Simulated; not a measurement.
# What BaIrO3 (Pm-3m) distorts into, part 2 of 3

Wanted: the energy along a soft mode of BaIrO3 (Pm-3m) and the structure at the end.

DFT PBEsol, scalar-relativistic, plane waves, PAW; PAW set soft_1.

So far, highest frequency on the path or at a solved wavevector (cm⁻¹): step 2 (response at finite wavevector) 719. Also lowest frequency on the path (cm⁻¹): step 2 -191.

### Step 4. The mode frozen in, largest atomic shift 0.22 Å

The atoms are moved along the unstable eigenvector, the largest shift by 0.22 Å, with the cell fixed.

Input file input.yaml:

```yaml
crystal:
  lattice:
    - [4.0010295742, 4.0010295742, 0.0]
    - [4.0010295742, 0.0, 4.0010295742]
    - [4.0010295742, 0.0, -4.0010295742]
  atoms:
    - { symbol: Ba, position: [0.5, 0.25, 0.75] }
    - { symbol: Ba, position: [0.5, 0.75, 0.25] }
    - { symbol: Ir, position: [0.0, 0.0, 0.0] }
    - { symbol: Ir, position: [0.0, 0.5, 0.5] }
    - { symbol: O, position: [0.0388808653, 0.25, 0.2111191347] }
    - { symbol: O, position: [-0.0388808653, 0.75, 0.7888808653] }
    - { symbol: O, position: [0.5, 0.7111191347, 0.75] }
    - { symbol: O, position: [0.5, 0.2888808653, 0.25] }
    - { symbol: O, position: [0.0388808653, 0.2111191347, 0.7111191347] }
    - { symbol: O, position: [-0.0388808653, 0.7888808653, 0.2888808653] }
kpoints:
  mp_grid: { grid: [10, 10, 10] }
hamiltonian:
  xc: pbesol
  pseudopotentials: { kind: paw, paw: { folder: soft_1 }, xc_functional: pbe }
scf:
  occupations: { method: methfessel_paxton, width: 0.2 }
output:
  forces: true
  stress: true
  eigenvalues: true
```

On the command line:

```bash
> dft run input.yaml --threads 4 --pin off --max-ram 10240MiB --backend cpu --events-out ev --progress --plain --runs-dir out
```

Numbers of over 12 decimals in the logs are rounded to 6 here.

The log of the run:

```text
[...]
Crystal: 10 atoms, lattice volume = 128.099 Å³
Basis set: ecut = 420 eV, 2445 PW (Γ), exchange–correlation on 80×80×80 points (8 copies of the dense FFT grid, shifted against one another)
Bands: 55, of which v1, the nominal top of the filled ones, is band 45 counted from 1 (44 counted from 0)
Symmetry: 12 space group operations
[...]
k-points: 116 of 1000
[...]
k-point 0: bands = [... 41 lower, 11.5695, 11.6972, 13.4237, 13.4237, 14.5320, 14.7311, 14.7311, 17.5386, ... 6 higher]
  k-point 1: bands = [... 41 lower, 11.6440, 11.7067, 13.6278, 13.6374, 14.4669, 14.6914, 14.6963, 17.6420, ... 6 higher]
  k-point 2: bands = [... 41 lower, 11.8451, 11.9061, 14.0141, 14.0258, 14.2782, 14.6858, 14.7151, 17.9435, ... 6 higher]
  k-point 115: bands = [... 41 lower, 13.0702, 13.2945, 13.2945, 13.2945, 13.2945, 16.7218, 16.7218, 16.7218, ... 6 higher]
[key lines of the parts left out:]
SCF converged after 9 iterations
Free energy (F): -38692.206484 eV
Fermi energy:    13.796712 eV
P = ⅓ Tr σ = 0.6181 GPa (6.181 kbar)
```

Elapsed: 7.5 s, on 4 threads of Intel Xeon Platinum 8559C (Emerald Rapids), shared host; peak memory 0.94 GiB; 29 s of CPU time.

Numbers from this step:

| Property | Result |
| --- | --- |
| pressure | 0.6181 GPa |
| energy from the undistorted cell | -17.55 meV/atom |

The energy, extrapolated to zero smearing, is -17.55 meV/atom against the undistorted cell.

The run ends at a pressure of 0.62 GPa, with forces up to 0.092 eV/Å.

### Step 5. Energy along the mode, all amplitudes (two of the runs are shown above)

An imaginary frequency means negative curvature, so the energy should fall and then rise again as anharmonic terms take over.

This step gave:

```yaml
depth_at_the_lowest_point_sampled: 17.55 meV/atom
largest_atomic_shift_at_that_point: 0.22 Å
```

Table of energy from the parent by largest atomic shift:

```tsv
largest atomic shift (Å)	energy from the parent (meV/atom)
0.000	0
0.040	-1.03
0.080	-3.88
0.140	-10.2
0.220	-17.5
0.320	-12.6
0.450	48.0
```

Displacement at unit largest shift by atom:

```tsv
atom	x (Å)	y (Å)	z (Å)	size
Ba1	0.000	0.000	0.000	0.000
Ba2	0.000	0.000	0.000	0.000
Ir3	0.000	0.000	0.000	0.000
Ir4	0.000	0.000	0.000	0.000
O5	0.000	0.707	0.707	1.000
O6	0.000	-0.707	-0.707	1.000
O7	-0.707	0.000	-0.707	1.000
O8	0.707	0.000	0.707	1.000
O9	-0.707	0.707	0.000	1.000
O10	0.707	-0.707	0.000	1.000
```

The lowest of the steps tried is at 0.22 Å, 17.5 meV/atom below the parent; the bottom of the well need not coincide with a step.

### Step 6. Relaxation from the frozen mode

Starting from the lowest point found, all atoms and the cell are let go, so that strain and other modes of the same symmetry can join in.

Edit input.yaml of step 4 so:

```diff
@@ -27 +27,6 @@
   eigenvalues: true
+relax:
+  adjacent_minimum: "off"
+  f_tol: 0.002
+  max_steps: 120
+  cell: { stress_tol: 0.03 }
```

The log of the run:

```text
[...]
Crystal: 10 atoms, lattice volume = 128.099 Å³
Basis set: ecut = 420 eV, 2445 PW (Γ), exchange–correlation on 80×80×80 points (8 copies of the dense FFT grid, shifted against one another)
Bands: 55, of which v1, the nominal top of the filled ones, is band 45 counted from 1 (44 counted from 0)
Symmetry: 12 space group operations
[...]
k-points: 116 of 1000
[...]
SCF iter   1: F=—  HF=-38695.719362 eV  |F-HF|=—  |Δ(HF+E_count)|=         —  Δρ=8.82e-2  dr2=1.11e1  ethr=3.10e-3  ⟨swp⟩=9.6  Hψ=28441  notcnv=0
[...]
SCF iter   9: F=-38692.206484 eV  HF=-38692.206484 eV  |F-HF|=7.64e-10  |Δ(HF+E_count)|=   1.08e-7  S|Δr|=    0.00e0  Δρ=3.65e-6  dr2=7.46e-9  ethr=1.11e-10  ⟨swp⟩=13.7  Hψ=32414  notcnv=0
SCF 1 converged in 9 iterations: F = -38692.206484 eV  dr2 = 7.46e-9
[...]
relax step   1: F+E_penalty+E_count = -38692.20648410 eV  Δ(F+E_penalty+E_count) = +0.000e0 eV  max|allowed force component| = 6.516e-2 eV/Å  Δτ_max = 0.0000 Å  P = +0.618 GPa  Ω = 128.099 Å³  (9 SCF iters, dr2 threshold 1.00e-7 eV, accepted)
Crystal: 10 atoms, lattice volume = 128.223 Å³
Basis set: ecut = 420 eV, 2541 PW (Γ), exchange–correlation on 80×80×80 points (8 copies of the dense FFT grid, shifted against one another)
[...]
iter 1 solved again at ethr=1.84e-5 eV; its pass at ethr=3.10e-3 eV (dr2=1.66e-2 eV) is discarded
[...]
SCF iter   5: F=-38692.223792 eV  HF=-38692.223792 eV  |F-HF|=1.04e-7  |Δ(HF+E_count)|=   6.94e-7  S|Δr|=    0.00e0  Δρ=3.54e-5  dr2=9.53e-7  ethr=1.11e-9  ⟨swp⟩=5.1  Hψ=28072  notcnv=0
SCF 2 converged in 5 iterations: F = -38692.223792 eV  dr2 = 9.53e-7
[...]
relax step   2: F+E_penalty+E_count = -38692.22379216 eV  Δ(F+E_penalty+E_count) = -1.731e-2 eV  max|allowed force component| = 6.221e-2 eV/Å  Δτ_max = 0.0210 Å  P = +0.371 GPa  Ω = 128.223 Å³  energy of the carried Pulay correction = -3.200e-4 eV  (5 SCF iters, dr2 threshold 1.00e-6 eV, accepted)
Crystal: 10 atoms, lattice volume = 128.572 Å³
Basis set: ecut = 420 eV, 2547 PW (Γ), exchange–correlation on 80×80×80 points (8 copies of the dense FFT grid, shifted against one another)
[...]
SCF iter   5: F=-38692.229834 eV  HF=-38692.229834 eV  |F-HF|=6.07e-9  |Δ(HF+E_count)|=   1.23e-7  S|Δr|=    0.00e0  Δρ=5.62e-6  dr2=3.26e-8  ethr=1.11e-9  ⟨swp⟩=5.9  Hψ=21874  notcnv=0
SCF 3 converged in 5 iterations: F = -38692.229834 eV  dr2 = 3.26e-8
relax step   3: F+E_penalty+E_count = -38692.22983432 eV  Δ(F+E_penalty+E_count) = -6.042e-3 eV  max|allowed force component| = 3.616e-2 eV/Å  Δτ_max = 0.0096 Å  P = -0.079 GPa  Ω = 128.572 Å³  energy of the carried Pulay correction = -1.214e-3 eV  (5 SCF iters, dr2 threshold 1.00e-6 eV, accepted)
[...]
relax step   4: F+E_penalty+E_count = -38692.23222756 eV  Δ(F+E_penalty+E_count) = -2.393e-3 eV  max|allowed force component| = 1.574e-3 eV/Å  Δτ_max = 0.0152 Å  P = -0.033 GPa  Ω = 128.586 Å³  energy of the carried Pulay correction = -1.250e-3 eV  (6 SCF iters, dr2 threshold 1.44e-7 eV, accepted)
[...]
relax step   5: F+E_penalty+E_count = -38692.23231009 eV  Δ(F+E_penalty+E_count) = -8.253e-5 eV  max|allowed force component| = 1.136e-4 eV/Å  Δτ_max = 0.0005 Å  P = +0.001 GPa  Ω = 128.559 Å³  energy of the carried Pulay correction = -1.182e-3 eV  (4 SCF iters, dr2 threshold 1.79e-8 eV, accepted)
[...]
relax step   6: F+E_penalty+E_count = -38692.23343719 eV  Δ(F+E_penalty+E_count) = -1.127e-3 eV  max|allowed force component| = 1.673e-4 eV/Å  Δτ_max = 0.0000 Å  P = +0.014 GPa  Ω = 128.559 Å³  stress off target by 3.22e-2 GPa  SCF on the basis re-selected at this cell (its energy is not comparable with the rows above)  (5 SCF iters)
[...]
relax step   7: F+E_penalty+E_count = -38692.23342959 eV  Δ(F+E_penalty+E_count) = +7.596e-6 eV  max|allowed force component| = 3.446e-5 eV/Å  Δτ_max = 0.0001 Å  P = -0.000 GPa  Ω = 128.568 Å³  energy of the carried Pulay correction = -1.291e-5 eV  (4 SCF iters, dr2 threshold 2.59e-9 eV, accepted)
[...]
SCF iter   1: F=—  HF=-38692.233433 eV  |F-HF|=—  |Δ(HF+E_count)|=         —  Δρ=3.30e-5  dr2=3.11e-8  ethr=1.72e-7  ⟨swp⟩=3.0  Hψ=41959  notcnv=0
eigensolver tolerance schedule: the retry pair's looser diagonalisation over-reported the residual by 4986.19 of it (diagonalisation noise at 0.38 of the residual, at the tolerance the schedule requests for it); recorded, not acted on — ethr = c·dr2/N_el stays at c = 1.0e-1
SCF iter   2: F=—  HF=-38692.233437 eV  |F-HF|=—  |Δ(HF+E_count)|=   3.20e-6  S|Δr|=    0.00e0  Δρ=1.67e-5  dr2=8.54e-9  ethr=3.45e-11  ⟨swp⟩=2.8  Hψ=11968  notcnv=0
[...]
SCF iter   5: F=-38692.233438 eV  HF=-38692.233438 eV  |F-HF|=0.00e0  |Δ(HF+E_count)|=  3.64e-11  S|Δr|=    0.00e0  Δρ=4.10e-8  dr2=1.85e-12  ethr=1.00e-12  ⟨swp⟩=4.0  Hψ=18910  notcnv=0
SCF 8 converged in 5 iterations: F = -38692.233438 eV  dr2 = 1.85e-12
relax step   8: F+E_penalty+E_count = -38692.23343776 eV  Δ(F+E_penalty+E_count) = -8.165e-6 eV  max|allowed force component| = 3.276e-5 eV/Å  Δτ_max = 0.0000 Å  P = -0.000 GPa  Ω = 128.568 Å³  stress off target by 1.78e-3 GPa  SCF on the basis re-selected at this cell (its energy is not comparable with the rows above)  (5 SCF iters)
[...]
SCF converged after 5 iterations
[...]
Free energy (F): -38692.233438 eV
[...]
Internal energy: -38692.216357 eV  (E = F + TS)
E sigma→0 (E₀):  -38692.229167 eV
Entropy (-TS):   -0.017081 eV (-1.708 meV/atom)
Fermi energy:    13.662497 eV
[...]
--- Forces (eV/Å), atoms counted from 1 ---
  atom   1  Ba    -0.00000000    -0.00000000     0.00000000
  atom   2  Ba     0.00000000     0.00000000    -0.00000000
  atom   3  Ir     0.00000000     0.00000000     0.00000000
  atom   4  Ir     0.00000000    -0.00000000    -0.00000000
  atom   5  O     -0.00000000     0.00003276     0.00003276
  atom   6  O      0.00000000    -0.00003276    -0.00003276
  atom   7  O     -0.00003276    -0.00000000    -0.00003276
  atom   8  O      0.00003276     0.00000000     0.00003276
  atom   9  O     -0.00003276     0.00003276    -0.00000000
  atom  10  O      0.00003276    -0.00003276     0.00000000
  max |Σ_I F_I| component: 5.79e-18 eV/Å
--- Stress (GPa, compression-positive) ---
       -0.000313      -0.000734       0.000734
       -0.000734      -0.000313       0.000734
        0.000734       0.000734      -0.000313
  P = ⅓ Tr σ = -0.0003 GPa (-0.003 kbar)
--- Band table (eV; the first three rows and the last of 116) ---
  k-point 0: bands = [... 41 lower, 11.4226, 11.5781, 13.2808, 13.2808, 14.3560, 14.6522, 14.6522, 17.6227, ... 6 higher]
  k-point 1: bands = [... 41 lower, 11.5336, 11.6240, 13.4647, 13.4818, 14.2913, 14.6209, 14.6257, 17.7063, ... 6 higher]
  k-point 2: bands = [... 41 lower, 11.7626, 11.8517, 13.8211, 13.8478, 14.1039, 14.6254, 14.6570, 17.9563, ... 6 higher]
  k-point 115: bands = [... 41 lower, 12.9851, 13.1995, 13.1995, 13.1995, 13.1995, 16.5236, 16.5236, 16.5236, ... 6 higher]
--- Relaxed structure (6 steps of the walk, 6 accepted, 2 SCFs on fresh bases) ---
  F+E_penalty+E_count = -38692.23343776 eV   max|allowed force component| = 3.276e-5 eV/Å   (the final SCF, on the basis selected at the relaxed cell)
  cell:  # Å, volume = 128.5682 Å³
    - [3.978756, 3.978756, 0.054684]
    - [4.033440, -3.469446951953614e-18, 4.033440]
    - [3.978756, -0.054684, -3.978756]
  atoms:
    - { symbol: Ba, position: [0.500000, 0.250000, 0.750000] }
    - { symbol: Ba, position: [0.500000, 0.750000, 0.250000] }
    - { symbol: Ir, position: [0, 0, 0] }
    - { symbol: Ir, position: [-2.846030702774449e-19, 0.500000, 0.5] }
    - { symbol: O, position: [0.046927, 0.250000, 0.203073] }
    - { symbol: O, position: [-0.046927, 0.750000, 0.796927] }
    - { symbol: O, position: [0.500000, 0.703073, 0.750000] }
    - { symbol: O, position: [0.500000, 0.296927, 0.250000] }
    - { symbol: O, position: [0.046927, 0.203073, 0.703073] }
    - { symbol: O, position: [-0.046927, 0.796927, 0.296927] }
```

The job ended after 48 s (4 threads; peak memory 0.99 GiB).

Relaxation path:

```tsv
step	energy less that of the first step (eV)	largest force component (eV/Å)	pressure (GPa)	volume (Å³)
1	0.0000	0.0652	0.62	128.10
2	-0.0173	0.0622	0.37	128.22
3	-0.0233	0.0362	-0.08	128.57
4	-0.0257	0.0016	-0.03	128.59
5	-0.0258	0.0001	0.00	128.56
6*	-0.0270	0.0002	0.01	128.56
7	-0.0269	0.0000	0.00	128.57
8*	-0.0270	0.0000	0.00	128.57
```

Relaxation steps marked * repeat the geometry before them on a plane-wave basis chosen anew for their cell, so energy and pressure can jump there.

Forces are held to the 12 operations that the run works with; a distortion that breaks them can't arise in this run.

```tsv
conventional cell, symmetrised	before	after	change
a (Å)	5.658	5.704	+0.8 %
b (Å)	5.658	5.704	+0.8 %
c (Å)	13.860	13.688	-1.2 %
volume (Å³/atom)	12.81	12.86	+0.4 %
```

The atoms that moved most (Å, as changes of fractional coordinates times the final cell):

```tsv
atom	dx	dy	dz	length
O6	0.000	-0.032	-0.032	0.046
O7	-0.032	0.000	-0.032	0.046
O5	0.000	0.032	0.032	0.046
O9	-0.032	0.032	0.000	0.046
O8	0.032	0.000	0.032	0.046
O10	0.032	-0.032	0.000	0.046
```

Final coordinates:

```cif
data_structure
_symmetry_space_group_name_H-M 'P 1'
_symmetry_Int_Tables_number 1
_cell_length_a 5.6271
_cell_length_b 5.7041
_cell_length_c 5.6271
_cell_angle_alpha 90.000
_cell_angle_beta 60.908
_cell_angle_gamma 59.546
_cell_volume 128.57
loop_
_atom_site_label
_atom_site_type_symbol
_atom_site_fract_x
_atom_site_fract_y
_atom_site_fract_z
_atom_site_occupancy
Ba1 Ba 0.50000 0.25000 0.75000 1
Ba2 Ba 0.50000 0.75000 0.25000 1
Ir3 Ir 0.00000 0.00000 0.00000 1
Ir4 Ir 0.00000 0.50000 0.50000 1
O5 O 0.04693 0.25000 0.20307 1
O6 O 0.95307 0.75000 0.79693 1
O7 O 0.50000 0.70307 0.75000 1
O8 O 0.50000 0.29693 0.25000 1
O9 O 0.04693 0.20307 0.70307 1
O10 O 0.95307 0.79693 0.29693 1
```

Numbers from this step:

```
pressure        : -3.13e-4 GPa
volume per atom : 12.86 Å³
```

The distorted start has space group R-3c; the relaxation ends in R-3c.

### Step 7. The new phase in its own primitive cell

The relaxed structure is symmetrised, reduced to its primitive cell and relaxed tightly, as its phonons need.

Input file input.yaml:

```yaml
crystal:
  lattice:
    - [2.8520727855, 1.6466449904, 4.5626998028]
    - [-2.8520727855, 1.6466449904, 4.5626998028]
    - [0.0, -3.2932899809, 4.5626998028]
  atoms:
    - { symbol: Ba, position: [0.75, 0.75, 0.75] }
    - { symbol: Ba, position: [0.25, 0.25, 0.25] }
    - { symbol: Ir, position: [0.5, 0.5, 0.5] }
    - { symbol: Ir, position: [0.0, 0.0, 0.0] }
    - { symbol: O, position: [0.75, 0.2969265285, 0.2030734715] }
    - { symbol: O, position: [0.25, 0.7030734715, 0.7969265285] }
    - { symbol: O, position: [0.2030734715, 0.75, 0.2969265285] }
    - { symbol: O, position: [0.7969265285, 0.25, 0.7030734715] }
    - { symbol: O, position: [0.7030734715, 0.7969265285, 0.25] }
    - { symbol: O, position: [0.2969265285, 0.2030734715, 0.75] }
kpoints:
  mp_grid: { grid: [9, 9, 9] }
hamiltonian:
  xc: pbesol
  pseudopotentials: { kind: paw, paw: { folder: soft_1 }, xc_functional: pbe }
scf:
  occupations: { method: methfessel_paxton, width: 0.2 }
output:
  forces: true
  stress: true
  eigenvalues: true
relax:
  adjacent_minimum: "off"
  f_tol: 0.001
  max_steps: 60
  cell: { stress_tol: 0.01 }
```

The log of the run:

```text
[...]
Crystal: 10 atoms, lattice volume = 128.568 Å³
Basis set: ecut = 420 eV, 2547 PW (Γ), exchange–correlation on 80×80×80 points (8 copies of the dense FFT grid, shifted against one another)
Bands: 55, of which v1, the nominal top of the filled ones, is band 45 counted from 1 (44 counted from 0)
Symmetry: 12 space group operations
[...]
k-points: 85 of 729
[...]
- { symbol: Ba, position: [0.25, 0.25, 0.250000] }
    - { symbol: Ir, position: [0.5, 0.5, 0.500000] }
    - { symbol: Ir, position: [0, 0, 0] }
    - { symbol: O, position: [0.750000, 0.296903, 0.203097] }
    - { symbol: O, position: [0.250000, 0.703097, 0.796903] }
    - { symbol: O, position: [0.203097, 0.75, 0.296903] }
    - { symbol: O, position: [0.796903, 0.25, 0.703097] }
    - { symbol: O, position: [0.703097, 0.796903, 0.250000] }
    - { symbol: O, position: [0.296903, 0.203097, 0.75] }
[key lines of the parts left out:]
SCF converged after 4 iterations
Free energy (F): -38692.234963 eV
Fermi energy:    13.662196 eV
P = ⅓ Tr σ = -0.0012 GPa (-0.012 kbar)
```

Elapsed: 18 s, on 4 threads; peak memory 0.85 GiB.

Little changed from the start: no atom moved by 0.005 Å and no cell edge by 0.1 %.

Numbers from this step:

- pressure: -0.001250 GPa

The largest force component left is 0.32 meV/Å and the pressure is -0.001 GPa, within the tolerances set. The cell now holds 12.86 Å³/atom.

(Continued in part 3 of 3.)

[Logs are printed without paths, hosts, clocks, repeated set-up lines and the standing remarks that a program may print on its own settings, such as how far it seeks lower states.]

[Hosts, paths, dates, database ids (printed as entryN), source tags and the programs' standing remarks are cut or masked in the printed files.]
